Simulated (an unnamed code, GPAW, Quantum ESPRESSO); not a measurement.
# Bands by layer and vacuum level of monolayer TlBr, part 2 of 3

Aim: the bands that angle-resolved photoemission would see on monolayer TlBr, and the vacuum level. Spin–orbit coupling is left out of the bands unless a step names it.

unnamed code, Quantum ESPRESSO 7.5 and GPAW 26.7.0; DFT, LDA, plane-wave PAW, default files, scalar-relativistic (the session's first sound run).

So far, gap on the k-mesh (eV): step 2 (the crystal that the slab is cut from) 2.20.

## (4) Layer-resolved bands, DOS and potential (continued)

Sums over each group's atoms; a table of it gives point samples, which can step over narrow peaks. Table of DOS of the group by E, zero at the valence-band maximum; 7 of 10 lines; values in states/eV:

| E (eV) | layer 1: Tl 5d | layer 2: Tl 5d | layer 1: Br 4p | layer 2: Br 4p | layer 1: Tl 6s | layer 2: Tl 6s | layer 1: Tl 6p |
| --- | --- | --- | --- | --- | --- | --- | --- |
| -15 | 0 | 0 | 0 | 0 | 0 | 0 | 0 |
| -14 | 0.00989 | 0.00989 | 0.00208 | 0.00208 | 0.0639 | 0.0639 | 0.232 |
| -13 | 0 | 0 | 0 | 0 | 0 | 0 | 0 |
| -12 | 0 | 0 | 0 | 0 | 0 | 0 | 0 |
| -11 | 0 | 0 | 0 | 0 | 0 | 0 | 0 |
| -10 | 0.305 | 0.305 | 0.00286 | 0.00286 | 4.9e-5 | 4.9e-5 | 1.4e-4 |
| -9 | 0 | 0 | 0 | 0 | 0 | 0 | 0 |
| -8 | 0 | 0 | 0 | 0 | 0 | 0 | 0 |
| -7 | 0 | 0 | 0 | 0 | 0 | 0 | 0 |
| -6 | 0 | 0 | 0 | 0 | 0 | 0 | 0 |
| -5 | 0.00750 | 0.00750 | 0.656 | 0.656 | 1.33 | 1.33 | 0.0377 |
| -4 | 6.7e-4 | 6.7e-4 | 0.0478 | 0.0478 | 0.218 | 0.218 | 0.00123 |
| -3 | 0.00430 | 0.00430 | 0.359 | 0.359 | 0.0128 | 0.0128 | 0.126 |
| -2 | 0.0297 | 0.0297 | 2.77 | 2.77 | 0.0753 | 0.0753 | 0.533 |
| -1 | 0.00843 | 0.00843 | 0.841 | 0.841 | 0.0822 | 0.0822 | 0.0507 |
| 0 | 0.00399 | 0.00399 | 0.732 | 0.732 | 0.316 | 0.316 | 0.0879 |
| 1 | 0 | 0 | 0 | 0 | 0 | 0 | 0 |
| 2 | 0 | 0 | 0 | 0 | 0 | 0 | 0 |
| 3 | 3.2e-4 | 3.2e-4 | 0.0350 | 0.0350 | 0.0113 | 0.0113 | 0.628 |
| 4 | 8.5e-4 | 8.5e-4 | 0.0784 | 0.0784 | 0.00641 | 0.00641 | 0.623 |
| 5 | 0.00134 | 0.00134 | 0.261 | 0.261 | 0.0260 | 0.0260 | 1.97 |
| 6 | 7.0e-4 | 7.0e-4 | 0.183 | 0.183 | 0.00174 | 0.00174 | 0.890 |

This run's widths, added to any smearing of the DOS itself: Gaussian 0.45 eV, Lorentzian 0.1 eV plus 0.05 an eV of depth. Intensity against binding energy, zero at the valence-band maximum; values in % of the maximum within 13 eV:

| binding energy (eV) | 21.2 eV | 60 eV | 1486.7 eV | 8047.8 eV |
| --- | --- | --- | --- | --- |
| -1 | 1.25 | 0.113 | 0.235 | 0.235 |
| 0 | 34.3 | 0.392 | 3.76 | 4.00 |
| 1 | 61.8 | 0.687 | 6.09 | 4.70 |
| 2 | 80.8 | 0.928 | 7.66 | 5.44 |
| 3 | 20.5 | 0.467 | 2.24 | 1.91 |
| 4 | 6.45 | 0.450 | 1.56 | 2.69 |
| 5 | 22.1 | 0.803 | 4.31 | 7.73 |
| 6 | 2.31 | 0.907 | 1.26 | 1.57 |
| 7 | 0.613 | 1.70 | 1.80 | 1.89 |
| 8 | 0.323 | 4.52 | 4.59 | 4.65 |
| 9 | - | 32.2 | 32.3 | 32.3 |
| 10 | - | 57.2 | 57.2 | 57.3 |
| 11 | - | 6.07 | 6.23 | 6.39 |
| 12 | - | 2.08 | 2.47 | 2.86 |
| 13 | - | 1.39 | 3.23 | 5.16 |
| 14 | - | 1.69 | 6.92 | 12.5 |
| 15 | - | 0.555 | 1.35 | 2.18 |

Maxima picked by a test of local sharpness, so broad peaks and shoulders can be missing; peaks within 0.45 eV of a curve's cut are left out. Valence peaks, by row:

| photon energy (eV) | binding energy (eV) | height (% of the maximum within 13 eV) | main shell | its share (%) |
| --- | --- | --- | --- | --- |
| 21.2 | 4.932 | 22.36 | Br 4p | 90.47 |
| 21.2 | 1.382 | 100 | Br 4p | 97.82 |
| 21.2 | 0.3321 | 53.45 | Br 4p | 95.97 |
| 60 | 9.582 | 100 | Tl 5d | 99.96 |
| 1487 | 13.78 | 8.011 | Br 4s | 86.53 |
| 1487 | 9.582 | 100 | Tl 5d | 99.58 |
| 1487 | 4.932 | 4.365 | Tl 6s | 40.88 |
| 1487 | 1.382 | 9.545 | Br 4p | 89.2 |
| 1487 | 0.3321 | 5.797 | Br 4p | 77.02 |
| 8048 | 13.78 | 14.41 | Br 4s | 90.47 |
| 8048 | 9.582 | 100 | Tl 5d | 99.43 |
| 8048 | 4.932 | 7.869 | Tl 6s | 74.47 |
| 8048 | 1.382 | 6.795 | Br 4p | 68.04 |
| 8048 | 0.3321 | 6.173 | Tl 6s | 50.28 |

From the valence-band maximum. Table of planar mean, electrostatic potential by z:

| z (Å) | planar mean, electrostatic potential (eV) |
| --- | --- |
| 0.0 | 5.28 |
| 0.5 | 5.28 |
| 1.0 | 5.28 |
| 1.5 | 5.28 |
| 2.0 | 5.28 |
| 2.5 | 5.28 |
| 3.0 | 5.28 |
| 3.5 | 5.28 |
| 4.0 | 5.28 |
| 4.5 | 5.27 |
| 5.0 | 5.25 |
| 5.5 | 5.15 |
| 6.0 | 4.75 |
| 6.5 | 2.95 |
| 7.0 | -2.37 |
| 7.5 | -8.00 |
| 8.0 | -9.18 |
| 8.5 | -1.91 |
| 9.0 | 4.11 |
| 9.5 | 3.84 |
| 10.0 | -2.61 |
| 10.5 | -9.52 |
| 11.0 | -7.49 |
| 11.5 | -1.95 |
| 12.0 | 3.20 |
| 12.5 | 4.81 |
| 13.0 | 5.17 |
| 13.5 | 5.25 |
| 14.0 | 5.27 |
| 14.5 | 5.28 |
| 15.0 | 5.28 |
| 15.5 | 5.28 |
| 16.0 | 5.28 |
| 16.5 | 5.28 |
| 17.0 | 5.28 |
| 17.5 | 5.28 |
| 18.0 | 5.28 |

Shapes are the site's partial DOS without matrix elements, which overweights lines from ligand s bands. The intensity by emission energy less the core level's binding energy, zero at the valence-band maximum; read off at these points; values in % of the unpolarised maximum:

| emission energy less the core level's binding energy (eV) | Br K-beta valence | Br K-beta valence, E along x | Br K-beta valence, E along y | Br K-beta valence, E along z | Br L3-N1 |
| --- | --- | --- | --- | --- | --- |
| -15.0 | 1.53 | 1.53 | 1.53 | 1.52 | 36.6 |
| -14.0 | 1.83 | 1.84 | 1.84 | 1.82 | 94.5 |
| -13.0 | 2.23 | 2.24 | 2.24 | 2.21 | 60.0 |
| -12.0 | 2.81 | 2.83 | 2.82 | 2.78 | 21.3 |
| -11.0 | 3.73 | 3.77 | 3.76 | 3.68 | 10.2 |
| -10.0 | 5.08 | 5.14 | 5.12 | 4.97 | 7.01 |
| -9.0 | 6.30 | 6.38 | 6.36 | 6.16 | 5.00 |
| -8.0 | 8.06 | 8.17 | 8.14 | 7.87 | 2.99 |
| -7.0 | 11.9 | 12.1 | 12.1 | 11.6 | 2.23 |
| -6.0 | 19.9 | 20.3 | 20.2 | 19.1 | 2.25 |
| -5.0 | 31.1 | 31.8 | 31.7 | 29.9 | 3.79 |
| -4.0 | 41.5 | 42.2 | 42.2 | 40.0 | 3.23 |
| -3.0 | 64.6 | 64.7 | 64.6 | 64.7 | 1.76 |
| -2.0 | 95.1 | 92.4 | 92.6 | 100 | 1.73 |
| -1.6 | 99.9 | 96.7 | 97.1 | 106 | 1.68 |
| -1.0 | 93.2 | 90.8 | 91.4 | 97.4 | 1.40 |
| 0.0 | 62.0 | 61.7 | 61.9 | 62.4 | 1.08 |
| 1.0 | 32.3 | 32.2 | 32.2 | 32.5 | 0.585 |

Window up to 6.8 eV. Shell moments, by row:

| element | shell | occupied states an atom | centre of occupied part (eV) | rms width of occupied part (eV) | centre up to the window's top (eV) | rms width up to the window's top (eV) |
| --- | --- | --- | --- | --- | --- | --- |
| Tl | 6s | 1.926 | -3.671 | 2.34 | -3.425 | 2.682 |
| Tl | 6p | 0.9625 | -4.722 | 5.038 | 3.1 | 4.204 |
| Tl | 5d | 9.995 | -9.58 | 0.6123 | -9.574 | 0.6718 |
| Br | 4s | 1.814 | -13.33 | 1.991 | -11.8 | 5.263 |
| Br | 4p | 5.266 | -1.966 | 1.534 | -1.213 | 2.617 |

The spectra weight each projected shell by its atomic cross section (Dirac–Hartree–Slater) and angular factor, for linear light with the analyser at 0° from the polarisation. Broadening, on top of any smearing of the DOS itself: a Gaussian of 0.45 eV and a Lorentzian of 0.1 eV plus 0.05 times the binding energy (full widths), Fermi edge at 77 K. Each atom is damped by exp[−depth/(λ cos θ)], θ = 0° from the normal, λ from the universal curve. Curves are cut 10 eV under the photon energy, above any shell that the free atom's threshold puts out of reach, or at the lower edge of the window: 8.5 eV at 21.2 eV, 15.9 eV at 60 eV, 15.9 eV at 1486.7 eV and 15.9 eV at 8047.8 eV. Dipole terms alone, which is rough above 3 keV; no background, satellites or final-state effects.

Share of each shell in the spectrum's area (%), by photon energy:

| shell | 21.2 eV | 60 eV | 1486.7 eV | 8047.8 eV |
| --- | --- | --- | --- | --- |
| Tl 6s | 1.6 | 0.1 | 2.4 | 7.3 |
| Tl 6p | 2.7 | 0.2 | 0.5 | 1.3 |
| Tl 5d | 0.0 | 97.5 | 77.6 | 72.6 |
| Br 4s | 0.0 | 1.2 | 7.1 | 12.5 |
| Br 4p | 95.7 | 0.9 | 12.5 | 6.4 |

Cross sections used, in Mb an electron:

| shell | 21.2 eV | 60 eV | 1486.7 eV | 8047.8 eV |
| --- | --- | --- | --- | --- |
| Tl 6s | 0.21 | 0.017 | 4.1e-4 | 2.2e-5 |
| Tl 6p | 0.60 | 0.036 | 1.9e-4 | 8.7e-6 |
| Tl 5d | - | 2.0 | 0.0032 | 5.6e-5 |
| Br 4s | - | 0.093 | 0.0013 | 3.9e-5 |
| Br 4p | 3.2 | 0.057 | 8.7e-4 | 9.9e-6 |

Regions along c: top from 10.0 to 15.0 Å, middle from 8.2 to 10.0 Å. The middle region lies between layers and holds no atom.

States with weight above 0.08 nearest the zero at X of the zone, within the window kept, -5.4 to 5.5 eV (levels that the program groups as degenerate share a row):

| E (eV) | weight, total | weight, top | weight, middle |
| --- | --- | --- | --- |
| -5.34 | 2.00 | 0.84 | 0.44 |
| -1.64 | 2.00 | 0.66 | 0.76 |
| -1.22 | 2.00 | 0.81 | 0.57 |
| 0.00 | 2.00 | 0.83 | 0.48 |
| 3.00 | 2.00 | 0.88 | 0.32 |
| 4.60 | 2.00 | 0.86 | 0.38 |
| 4.95 | 2.00 | 0.89 | 0.32 |

States with weight above 0.08 nearest the zero at Γ of the zone, within the window kept, -5.4 to 5.5 eV (levels that the program groups as degenerate share a row):

| E (eV) | weight, total | weight, top | weight, middle |
| --- | --- | --- | --- |
| -4.72 | 1.00 | 0.40 | 0.25 |
| -3.74 | 1.00 | 0.45 | 0.14 |
| -2.59 | 1.00 | 0.32 | 0.39 |
| -2.20 | 1.00 | 0.40 | 0.30 |
| -2.16 | 1.00 | 0.40 | 0.30 |
| -1.44 | 1.00 | 0.43 | 0.22 |
| -1.41 | 1.00 | 0.43 | 0.23 |
| -0.13 | 1.00 | 0.36 | 0.31 |
| 2.92 | 1.00 | 0.43 | 0.18 |
| 4.21 | 1.00 | 0.41 | 0.14 |

States with weight above 0.08 nearest the zero at Y of the zone, within the window kept, -5.4 to 5.5 eV (levels that the program groups as degenerate share a row):

| E (eV) | weight, total | weight, top | weight, middle |
| --- | --- | --- | --- |
| -5.32 | 2.00 | 0.84 | 0.45 |
| -1.63 | 2.00 | 0.66 | 0.76 |
| -1.24 | 2.00 | 0.81 | 0.57 |
| -0.01 | 2.00 | 0.83 | 0.48 |
| 2.96 | 2.00 | 0.89 | 0.32 |
| 4.61 | 2.00 | 0.86 | 0.38 |
| 4.90 | 2.00 | 0.89 | 0.32 |

States with weight above 0.08 nearest the zero at S of the zone, within the window kept, -5.4 to 5.5 eV (levels that the program groups as degenerate share a row):

| E (eV) | weight, total | weight, top | weight, middle |
| --- | --- | --- | --- |
| -4.02 | 2.00 | 0.83 | 0.44 |
| -3.36 | 2.00 | 0.78 | 0.61 |
| -2.32 | 2.00 | 0.89 | 0.38 |
| -1.21 | 2.00 | 0.70 | 0.65 |
| 4.89 | 2.00 | 0.83 | 0.46 |
| 5.16 | 2.00 | 0.89 | 0.32 |
| 5.36 | 2.00 | 0.89 | 0.28 |

The largest force component on a free atom is 0.055 eV/Å, a little over the usual target of 0.03 eV/Å.

## (5) With PBEsol

This step: DFT, PBEsol, plane-wave PAW, default files, scalar-relativistic (unnamed code).

The run is repeated with PBEsol on the same cell, to see how much the levels hang on the functional.

input.yaml reads:

```yaml
crystal:
  lattice:
    - [4.3670865078, 0.0, 0.0]
    - [0.0, 4.3407141736, 0.0]
    - [0.0, 0.0, 18.4579486]
  atoms:
    - { symbol: Tl, position: [0.25, 0.0, 0.5971911391] }
    - { symbol: Br, position: [0.75, 0.5, 0.5646653521] }
    - { symbol: Br, position: [0.25, 0.0, 0.4353346479] }
    - { symbol: Tl, position: [0.75, 0.5, 0.4028088609] }
kpoints:
  mp_grid: { grid: [6, 6, 1] }
scf:
  occupations: { method: fermi_dirac, width: 0.02 }
  n_extra_bands: 9
hamiltonian:
  xc: pbesol
  pseudopotentials: { kind: paw }
output:
  forces: true
  write_potential: true
  volumetric_format: []
  eigenstates:
    kpoints:
      - [0.5, 0.0, 0.0]
      - [0.45833333, 0.0, 0.0]
      - [0.41666667, 0.0, 0.0]
      - [0.375, 0.0, 0.0]
      - [0.33333333, 0.0, 0.0]
      - [0.29166667, 0.0, 0.0]
      # [... 40 more points ...]
      - [0.5, 0.08333333, 0.0]
      - [0.5, 0.04166667, 0.0]
    e_range: [-8.0, 6.0]
    unfold:
      supercell_matrix: [[1, 0, 0], [0, 1, 0], [0, 0, 1]]
      layers: { axis: 3, edges: [0.1861, 0.44293, 0.540021, 0.540121, 0.8139] }
```

Launch:

```
$ dft run input.yaml --threads 8 --pin off --max-ram 14336MiB --backend cpu --events-out ev --progress --plain --runs-dir out
```

It took 7.9 s on 8 threads of Arm Neoverse N1, shared host; peak memory 0.88 GiB.

This step gave:

| Property | Result |
| --- | --- |
| free energy | -28067.1064 eV |
| Fermi energy | 0.01330 eV |
| gap on the k-mesh | 2.967 eV |
| ionisation potential, upper face | 5.040 eV |
| upper vacuum level less the lowest empty level (Kohn–Sham affinity) | 2.177 eV |
| ionisation potential, lower face | 5.040 eV |
| gap on the path | 2.863 eV |

A(k,E), total over k along the path and E. Zero: valence-band maximum.

Ten even steps from '_' (0.05 eV⁻¹) to '@' (5.59 eV⁻¹), each cell a mean:
```
--==----------::::--------==------....--++##@@##++::....==--
**==--==--..______..::==--==****--====----++====::--==--==**
..::--..::::::::::::::..::::....::::..==--____..==--..::::..
__::--==::__________..==--::..__..--==..__________::==::..__
==--::....::::::::::::..::::======::__________________::====
____________________________....____________________________
____________________________________________________________
____________________________________________________________
____________________________________________________________
....________________________....__________________________..
======--::::::::::::::--==========..__________________--====
......::--..______..::::..........----____________..==::....
++==----------::----------==++==----==++==========++----==++
++++++++==----------==++++++++++**++==++--....::======++**++
__..::----++++++++++==--::..____..--==..--======::::==::..__
________....::::::::..______________..==--....::==--..______
______________..________________________::==++==..__________
__________..::::::::____________________..--==::____________
______..::..........::..______________::==::..--==..________
..::::::::::......::::::--::....::--==::________..--==--....
----::..______________....::------..__________________::----
____________________________________________________________
```
Columns: k along the path (Å⁻¹) from 0 to 2.89; rows upwards: E (eV) from -6.21 to 5.47.

Peaks of A(k,E) at the labelled points: for each region the eleven nearest the zero at most, each over 6 % of that point's highest, and the highest may be left out; weight and spread sum the levels within three half widths or 0.3 eV, so near peaks share levels. Peaks of the spectral function, the first 40 of 87 rows:

| point | weight on | E (eV) | A (1/eV) | weight near the peak | rms spread of levels (eV) |
| --- | --- | --- | --- | --- | --- |
| X | total | -5.31 | 4.258 | 2 | 0 |
| X | total | -1.67 | 4.826 | 4 | 0.2 |
| X | total | -1.29 | 4.84 | 4 | 0.2 |
| X | total | -0.01 | 4.354 | 2 | 0 |
| X | total | 3.07 | 4.333 | 2 | 0 |
| X | total | 4.65 | 4.992 | 4 | 0.175 |
| X | total | 4.99 | 4.988 | 4 | 0.175 |
| X | top | -5.31 | 1.786 | 0.839 | 0 |
| X | top | -1.67 | 1.631 | 1.469 | 0.199 |
| X | top | -1.29 | 1.923 | 1.469 | 0.199 |
| X | top | -0.01 | 1.81 | 0.833 | 0 |
| X | top | 3.07 | 1.912 | 0.883 | 0 |
| X | top | 4.65 | 2.158 | 1.751 | 0.175 |
| X | top | 4.99 | 2.204 | 1.751 | 0.175 |
| X | middle | -5.31 | 0.957 | 0.449 | 0 |
| X | middle | -1.67 | 1.771 | 1.329 | 0.198 |
| X | middle | -1.29 | 1.428 | 1.329 | 0.198 |
| X | middle | -0.01 | 1.043 | 0.476 | 0 |
| X | middle | 3.07 | 0.696 | 0.32 | 0 |
| X | middle | 4.65 | 0.92 | 0.699 | 0.174 |
| X | middle | 4.99 | 0.817 | 0.699 | 0.174 |
| Γ | total | -4.67 | 2.204 | 1 | 0 |
| Γ | total | -3.67 | 2.282 | 1 | 0 |
| Γ | total | -2.61 | 2.819 | 3 | 0.186 |
| Γ | total | -2.23 | 4.655 | 3 | 0.186 |
| Γ | total | -1.47 | 4.451 | 2 | 0.015 |
| Γ | total | -0.15 | 2.222 | 1 | 0 |
| Γ | total | 2.97 | 2.2 | 1 | 0 |
| Γ | total | 4.17 | 2.258 | 1 | 0 |
| Γ | total | 5.39 | 2.66 | 2 | 0.183 |
| Γ | top | -4.67 | 0.878 | 0.397 | 0 |
| Γ | top | -3.67 | 1.017 | 0.451 | 0 |
| Γ | top | -2.61 | 0.959 | 1.11 | 0.179 |
| Γ | top | -2.23 | 1.826 | 1.11 | 0.179 |
| Γ | top | -1.47 | 1.916 | 0.867 | 0.015 |
| Γ | top | -0.15 | 0.817 | 0.366 | 0 |
| Γ | top | 2.97 | 0.936 | 0.428 | 0 |
| Γ | top | 4.17 | 0.873 | 0.392 | 0 |
| Γ | top | 5.39 | 0.38 | 0.326 | 0.17 |
| Γ | middle | -4.67 | 0.557 | 0.254 | 0 |

From the valence-band maximum. Planar mean, electrostatic potential against z:

z (Å), planar mean, electrostatic potential (eV) and a bar from the least value:
```
      0.0        5.0 ##############################
      0.5        5.0 ##############################
      1.0        5.0 ##############################
      1.5        5.0 ##############################
      2.0        5.0 ##############################
      2.5        5.0 ##############################
      3.0        5.0 ##############################
      3.5        5.0 ##############################
      4.0        5.0 ##############################
      4.5        5.0 ##############################
      5.0        5.0 ##############################
      5.5        4.9 ##############################
      6.0        4.5 #############################
      6.5        2.7 #########################
      7.0       -2.5 ###############
      7.5       -8.2 ###
      8.0       -9.3 #
      8.5       -2.1 ###############
      9.0        3.9 ############################
      9.5        3.6 ###########################
     10.0       -2.8 ##############
     10.5       -9.7 
     11.0       -7.6 ####
     11.5       -2.1 ###############
     12.0        3.0 ##########################
     12.5        4.6 #############################
     13.0        4.9 ##############################
     13.5        5.0 ##############################
     14.0        5.0 ##############################
     14.5        5.0 ##############################
     15.0        5.0 ##############################
     15.5        5.0 ##############################
     16.0        5.0 ##############################
     16.5        5.0 ##############################
     17.0        5.0 ##############################
     17.5        5.0 ##############################
     18.0        5.0 ##############################
```

Levels are drawn here with a half width of 0.15 eV, so heights of A(k,E) don't compare between steps with other widths.

The two runs compared:

| quantity | this run | base run | difference |
| --- | --- | --- | --- |
| ionisation potential, upper face (eV) | 5.0403 | 5.2780 | -0.238 |
| upper vacuum level less the lowest empty level (Kohn–Sham affinity) (eV) | 2.1773 | 2.4910 | -0.314 |
| gap on the path (eV) | 2.863 | 2.787 | 0.0760 |
| gap on the k-mesh (eV) | 2.9674 | 2.9177 | 0.0497 |

One result that differs is the upper vacuum level less the lowest empty level (Kohn–Sham affinity), 2.18 eV against 2.49 eV.

## (6) The same cell in Quantum ESPRESSO

This step: DFT, LDA, plane waves, ultrasoft GBRV pseudopotentials, scalar-relativistic (Quantum ESPRESSO 7.5).

The main run's cell is run in Quantum ESPRESSO, with other potentials, to see which digits hang on the program.

scf.in reads:

```
&control
  calculation = 'scf'
  prefix = 'pes'
  outdir = './tmp'
  pseudo_dir = './pp'
  tprnfor = .true.
/
&system
  ibrav = 0
  nat = 4
  ntyp = 2
  ecutwfc = 40.0
  ecutrho = 200.0
  occupations = 'smearing'
  nbnd = 29
  smearing = 'fd'
  degauss = 0.00147
/
&electrons
  conv_thr = 4e-09
  mixing_beta = 0.3
  electron_maxstep = 120
  mixing_mode = 'local-TF'
/
ATOMIC_SPECIES
Tl 204.3800 tl_lda_v1.2.uspp.F.UPF
Br 79.9040 br_lda_v1.4.uspp.F.UPF
CELL_PARAMETERS angstrom
 4.367086508 0.000000000 0.000000000
 0.000000000 4.340714174 0.000000000
 0.000000000 0.000000000 18.457948600
ATOMIC_POSITIONS crystal
Tl 0.250000000 0.000000000 0.597191139
Br 0.750000000 0.500000000 0.564665352
Br 0.250000000 -0.000000000 0.435334648
Tl 0.750000000 0.500000000 0.402808861
K_POINTS automatic
6 6 1 0 0 0
```

Launch:

```
$ OMP_NUM_THREADS=1 mpirun -n 8 pw.x -nk 4 -in scf.in > scf.out
```

This step gave:

- free energy: -5211.4729 eV
- Fermi energy: -0.2977 eV
- gap on the k-mesh: 2.915 eV

(Part 2 of 3 ends here.)

[Logs are printed without paths, hosts, clocks, repeated set-up lines and the standing remarks that a program may print on its own settings, such as how far it seeks lower states.]

[Hosts, paths, dates, database ids (printed as entryN), source tags and the programs' standing remarks are cut or masked in the printed files.]

[Maps of the electrostatic potential energy from the unnamed code leave out the sawtooth potential of an applied field or a dipole correction, so their vacuum need not be flat; work functions include it.]
